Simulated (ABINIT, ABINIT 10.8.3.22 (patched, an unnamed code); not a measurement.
# Quasiparticle gap of InP (F-43m) in ABINIT

How does a plane-wave GW calculation on InP (F-43m) run from the first input to the gap?

Calculated with ABINIT 10.8.3.22 (patched build); PBE and many-body steps on it, plane waves.

Most raw output is cut from this account.

The database entry behind the starting cell differs from later determinations by our own check (0.1 to 0.3 % short, probably kX units), so it need not match the best structure at ambient conditions.

### 1. Set-up

It takes space group F-43m (No. 216, cubic). The conventional cell has a = 5.861 Å, b = 5.861 Å, c = 5.861 Å, α = 90.00°, β = 90.00°, γ = 90.00°. Nearest to In lie 4 P at 2.54 Å. Nearest to P lie 4 In at 2.54 Å. Farther neighbours are not listed.

As a file:

```cif
data_structure
_symmetry_space_group_name_H-M 'P 1'
_symmetry_Int_Tables_number 1
_cell_length_a 4.1444
_cell_length_b 4.1444
_cell_length_c 4.1444
_cell_angle_alpha 60.000
_cell_angle_beta 60.000
_cell_angle_gamma 60.000
_cell_volume 50.33
loop_
_atom_site_label
_atom_site_type_symbol
_atom_site_fract_x
_atom_site_fract_y
_atom_site_fract_z
_atom_site_occupancy
In1 In 0.00000 0.00000 0.00000 1
P2 P 0.25000 0.25000 0.25000 1
```

The cell and positions come from the Crystallography Open Database and are kept as given unless a step says otherwise.

### 2. Ground state

This step: ABINIT 10.8.3.22 (patched build); DFT, PBE, plane waves, norm-conserving pseudopotentials.

The ground-state density comes first.

File run.abi:

```
acell 3*1.0 Angstrom
rprim 
  -0.000000000000 2.930500000000 2.930500000000
  2.930500000000 -0.000000000000 2.930500000000
  2.930500000000 2.930500000000 -0.000000000000
ntypat 2
znucl 49 15
natom 2
typat 1 2
xred 
  0.000000000000 0.000000000000 0.000000000000
  0.250000000000 0.250000000000 0.250000000000
pp_dirpath "pseudos"
pseudos "In.upf, P.upf"
ecut 31
ngkpt 6 6 6
nshiftk 1
shiftk 0 0 0
kptopt 1
chksymbreak 0
nband 14
occopt 1
tolvrs 1e-10
nstep 60
prtwf 0
optforces 0
optstress 0
indata_prefix "in"
outdata_prefix "out"
tmpdata_prefix "tmp"
```

Command:

```bash
$ abinit run.abi > log
```

The job ended after 17 s (1 MPI rank of Arm Neoverse V2, shared host; peak memory 0.08 GiB).

This step gave:

| Item | Value |
| --- | --- |
| total energy | -1997.1231 eV |
| gap | 0.7094 eV |
| k of the valence top | 0, 0, 0 |
| k of the conduction bottom | 0, 0, 0 |
| least direct gap | 0.7094 eV |

The gap is direct, at Γ.

### 3. Bands along the symmetry lines

Levels along a band path, at the cheap level, show where the edges lie and whether the meshes to come will hold them.

File run.abi:

```
acell 3*1.0 Angstrom
rprim 
  -0.000000000000 2.930500000000 2.930500000000
  2.930500000000 -0.000000000000 2.930500000000
  2.930500000000 2.930500000000 -0.000000000000
ntypat 2
znucl 49 15
natom 2
typat 1 2
xred 
  0.000000000000 0.000000000000 0.000000000000
  0.250000000000 0.250000000000 0.250000000000
pp_dirpath "pseudos"
pseudos "In.upf, P.upf"
ecut 31
iscf -2
irdden 1
kptopt 0
nkpt 50
kpt 
  0.00000000 0.00000000 0.00000000
  -0.06250000 -0.06250000 0.00000000
  -0.12500000 -0.12500000 0.00000000
  -0.18750000 -0.18750000 0.00000000
  -0.25000000 -0.25000000 0.00000000
  -0.31250000 -0.31250000 0.00000000
  -0.37500000 -0.37500000 0.00000000
  -0.43750000 -0.43750000 0.00000000
  -0.50000000 -0.50000000 0.00000000
  -0.48437500 -0.48437500 0.03125000
  -0.46875000 -0.46875000 0.06250000
  -0.45312500 -0.45312500 0.09375000
  -0.43750000 -0.43750000 0.12500000
  -0.42187500 -0.42187500 0.15625000
  -0.40625000 -0.40625000 0.18750000
  -0.39062500 -0.39062500 0.21875000
  -0.37500000 -0.37500000 0.25000000
  -0.37500000 0.00000000 0.37500000
  -0.32812500 0.00000000 0.32812500
  -0.28125000 0.00000000 0.28125000
  -0.23437500 0.00000000 0.23437500
  -0.18750000 0.00000000 0.18750000
  -0.14062500 0.00000000 0.14062500
  -0.09375000 0.00000000 0.09375000
  -0.04687500 0.00000000 0.04687500
  0.00000000 0.00000000 0.00000000
  0.00000000 0.00000000 0.06250000
  0.00000000 0.00000000 0.12500000
  0.00000000 0.00000000 0.18750000
  0.00000000 0.00000000 0.25000000
  0.00000000 0.00000000 0.31250000
  0.00000000 0.00000000 0.37500000
  0.00000000 0.00000000 0.43750000
  -0.00000000 -0.00000000 0.50000000
  -0.06250000 -0.03125000 0.46875000
  -0.12500000 -0.06250000 0.43750000
  -0.18750000 -0.09375000 0.40625000
  -0.25000000 -0.12500000 0.37500000
  -0.31250000 -0.15625000 0.34375000
  -0.37500000 -0.18750000 0.31250000
  -0.43750000 -0.21875000 0.28125000
  -0.50000000 -0.25000000 0.25000000
  -0.50000000 -0.28125000 0.21875000
  -0.50000000 -0.31250000 0.18750000
  -0.50000000 -0.34375000 0.15625000
  -0.50000000 -0.37500000 0.12500000
  -0.50000000 -0.40625000 0.09375000
  -0.50000000 -0.43750000 0.06250000
  -0.50000000 -0.46875000 0.03125000
  -0.50000000 -0.50000000 0.00000000
istwfk *1
nband 16
nbdbuf 2
tolwfr 1e-08
nstep 40
prtwf 0
prtvol 0
indata_prefix "in"
outdata_prefix "out"
tmpdata_prefix "tmp"
```

Command:

```bash
$ abinit run.abi > log
```

The job ended after 33 s (1 MPI rank; peak memory 0.09 GiB).

Numbers from this step:

```yaml
gap: 0.7094 eV
k_of_the_valence_top: 0, 0, 0
k_of_the_conduction_bottom: 0, 0, 0
least_direct_gap: 0.7094 eV
```

The gap is 0.709 eV, as in the run before at this level.

Electronic bands along the path, in eV, zero at the top of the highest filled band:

```csv
point,band 6,band 7,band 8,band 9,band 10,band 11,band 12,band 13
Γ,-11.52,0.00,0.00,0.00,0.71,4.09,4.09,4.09
halfway,-10.62,-3.34,-1.41,-1.41,2.48,3.14,6.38,6.38
X,-9.15,-5.75,-2.32,-2.32,1.76,2.26,9.24,9.58
halfway,-9.13,-5.71,-2.75,-2.22,2.04,2.87,8.41,8.71
U,-9.16,-5.61,-3.30,-1.94,2.36,4.39,7.52,7.55
jump to K,-9.16,-5.61,-3.30,-1.94,2.36,4.39,7.52,7.55
halfway,-10.53,-3.80,-2.01,-0.57,2.84,4.69,4.99,5.22
Γ,-11.52,0.00,0.00,0.00,0.71,4.09,4.09,4.09
halfway,-10.84,-3.44,-0.56,-0.56,1.79,4.79,4.79,5.33
L,-9.80,-5.73,-0.97,-0.97,1.50,4.80,4.80,7.12
halfway,-9.48,-5.55,-2.69,-1.63,3.17,4.19,5.89,7.23
W,-9.07,-5.60,-2.95,-2.91,4.30,4.38,5.57,6.21
halfway,-9.11,-5.68,-2.65,-2.64,2.69,3.10,7.66,7.75
X,-9.15,-5.75,-2.32,-2.32,1.76,2.26,9.24,9.58
```

### 4. Empty states on the mesh, 4×4×4 mesh, 37 bands

The sums over transitions need many empty states on a uniform mesh; this step solves for them.

File run.abi:

```
acell 3*1.0 Angstrom
rprim 
  -0.000000000000 2.930500000000 2.930500000000
  2.930500000000 -0.000000000000 2.930500000000
  2.930500000000 2.930500000000 -0.000000000000
ntypat 2
znucl 49 15
natom 2
typat 1 2
xred 
  0.000000000000 0.000000000000 0.000000000000
  0.250000000000 0.250000000000 0.250000000000
pp_dirpath "pseudos"
pseudos "In.upf, P.upf"
ecut 31
ngkpt 4 4 4
nshiftk 1
shiftk 0 0 0
kptopt 1
chksymbreak 0
iscf -2
irdden 1
istwfk *1
nband 37
nbdbuf 4
tolwfr 1e-09
nstep 60
prtvol 0
indata_prefix "in"
outdata_prefix "out"
tmpdata_prefix "tmp"
```

Command:

```bash
$ abinit run.abi > log
```

It took 20 s on 1 MPI rank; peak memory 0.07 GiB.

This step gave:

| Item | Value |
| --- | --- |
| gap | 0.7094 eV |
| k of the valence top | 0, 0, 0 |
| k of the conduction bottom | 0, 0, 0 |
| least direct gap | 0.7094 eV |
| k points computed | 8 |
| lowest point of the top converged band, above the valence top | 27.51 eV |

On this mesh the gap is 0.709 eV.

### 5. Screening, 4×4×4 mesh, 33 bands, screening to 98 eV

The RPA dielectric matrix is built and inverted for each q.

This step: RPA screening on PBE, plane waves, norm-conserving pseudopotentials.

run.abi: that of step 4 with these lines changed.

```diff
@@ -20,10 +20,11 @@
 chksymbreak 0
-iscf -2
-irdden 1
 istwfk *1
-nband 37
-nbdbuf 4
-tolwfr 1e-09
-nstep 60
-prtvol 0
+occopt 1
+irdwfk 1
+optdriver 3
+nband 33
+ecuteps 3.6
+inclvkb 2
+awtr 1
+symchi 1
 indata_prefix "in"
```

Command:

```bash
$ abinit run.abi > log
```

The job ended after 9.6 s (1 MPI rank; peak memory 0.15 GiB).

Numbers from this step:

```yaml
eps_infinity_with_local_fields_on_this_mesh_along_the_program_s_q_direction: 42.90
the_same_without_local_fields: 45.50
plasma_frequency: 22.21 eV
plane_waves_in_the_screening_matrix: 113
```

Local fields lower ε∞ by 6 %. On a Γ-centred mesh this coarse the value itself is usually too large, while a short band sum pulls it down.

### 6. Self-energy, 4×4×4 mesh, 33 bands, screening to 98 eV

The self-energy is evaluated for the states that the input lists, and the levels follow from it, in one-shot runs by the linearised quasiparticle equation.

This step: G0W0 on PBE, plane waves, norm-conserving pseudopotentials.

run.abi: that of step 5 with these lines changed.

```diff
@@ -23,8 +23,15 @@
 irdwfk 1
-optdriver 3
+optdriver 4
 nband 33
+gwcalctyp 0
+ecutsigx 31
+symsigma 1
+nkptgw 1
+kptgw 
+  0.0000000000 0.0000000000 0.0000000000
+bdgw 
+  7 13
 ecuteps 3.6
-inclvkb 2
-awtr 1
-symchi 1
+irdscr 1
+ppmodel 1
 indata_prefix "in"
```

Command:

```bash
$ abinit run.abi > log
```

Run time: 3.2 s. Hardware: 1 MPI rank; peak memory 0.18 GiB.

This step gave:

| Item | Value |
| --- | --- |
| G0W0 gap on the points computed | 1.033 eV |
| starting gap on the mesh | 0.7094 eV |
| k of the valence top | 0, 0, 0 |
| k of the conduction bottom | 0, 0, 0 |
| Z at the valence top | 0.773 |
| Z at the conduction bottom | 0.788 |
| least direct G0W0 gap on the computed points | 1.033 eV |

The gap on the mesh goes from 0.71 eV to 1.03 eV, a correction of +0.32 eV.

Limits: finite bands, cutoff and mesh; exchange with frozen shells missing; no spin-orbit coupling; coarse k mesh. v1 is the top filled band, c1 the lowest empty one. Levels before and after the correction, in eV, zero at the valence-band top of each column:

|  | conduction bottom | valence top |
| --- | --- | --- |
| Kohn-Sham | 0.71 | 0.00 |
| G0W0 | 1.03 | 0.00 |

```
             level  energy (eV)
Kohn-Sham  Γ v3-v1        0.000
Kohn-Sham     Γ c1        0.709
Kohn-Sham  Γ c2-c4        4.088
     G0W0  Γ v3-v1        0.000
     G0W0     Γ c1        1.033
     G0W0  Γ c2-c4        4.273
```

### 7. Where the time went

Times are wall times on 1 MPI rank of Arm Neoverse V2, shared host, good to a factor of about two.

```
                          step   time  share  memory (GiB)
                  ground state   17 s   21 %          0.08
bands along the symmetry lines   33 s   40 %          0.09
      empty states on the mesh   20 s   24 %          0.07
                     screening  9.6 s   12 %          0.15
                   self-energy  3.2 s    4 %          0.18
```

### 8. What came out

| Quantity | Value |
| --- | --- |
| PBE gap | 0.71 eV, direct |
| G0W0 gap on the mesh | 1.03 eV |
| GW settings | 4×4×4 mesh, 33 bands, screening to 98 eV, Godby-Needs plasmon pole |
| known limits | not at the basis limit; exchange with frozen shells missing; mesh may overstate the screening; no spin-orbit coupling; coarse k mesh |

**Reading.** G0W0 moves the gap on the mesh from 0.71 eV to 1.03 eV (+0.32 eV), with Z of 0.77 and 0.79 at the edges. Local fields lower the RPA ε∞ on this mesh from 45.50 to 42.90; a Γ-centred mesh this coarse tends to raise both, most where the direct gap is narrow, while a short band sum lowers them. Only 1 of the mesh's irreducible points was corrected, so a valley elsewhere could overtake. The dearest step here is «bands along the symmetry lines». Bands and cutoff are finite, so the gap is not at the basis limit. The miss can reach some tenths of an eV and take either sign; the mesh is an error of its own. In the G0W0 run levels were corrected at 1 k point alone, so a gap called «on the mesh» is the least over those, and an edge elsewhere would be missed. The 4×4×4 mesh is coarse for this cell, which bears on the long-range parts of exchange and screening. The norm-conserving file of at least one element keeps a d shell over frozen s and p shells of the same row. Exchange with those shells is missing from the self-energy, an error of 0.3 to 0.9 eV in cases checked, whose sign depends on which edge lies on those atoms. The RPA ε∞ on this mesh reaches over 25; with a narrow direct gap a coarse mesh can overstate it, and the correction is then too small. The many-body steps are scalar-relativistic: spin-orbit coupling is not in them.

[Paths, hosts, dates, memory and timing lines, banners, echoed tables and standing remarks are left out of the program output.]

[Logs are printed without paths, hosts, clocks, repeated set-up lines and the standing remarks that a program may print on its own settings, such as how far it seeks lower states.]

[Runs of the session that timed out or met a known fault of the program may be left out.]

[Hosts, paths, dates, database ids (printed as entryN), source tags and the programs' standing remarks are cut or masked in the printed files.]

[G0W0 gaps are taken among the corrected bands and points alone; a level outside them can change the order at an edge.]

[Where the unnamed code stands beside ABINIT at settings called matched, ABINIT's density can come from a denser mesh and the files from another edition; pairs whose starting gaps differed by over 0.03 eV were left out, so agreement reads better than it is.]
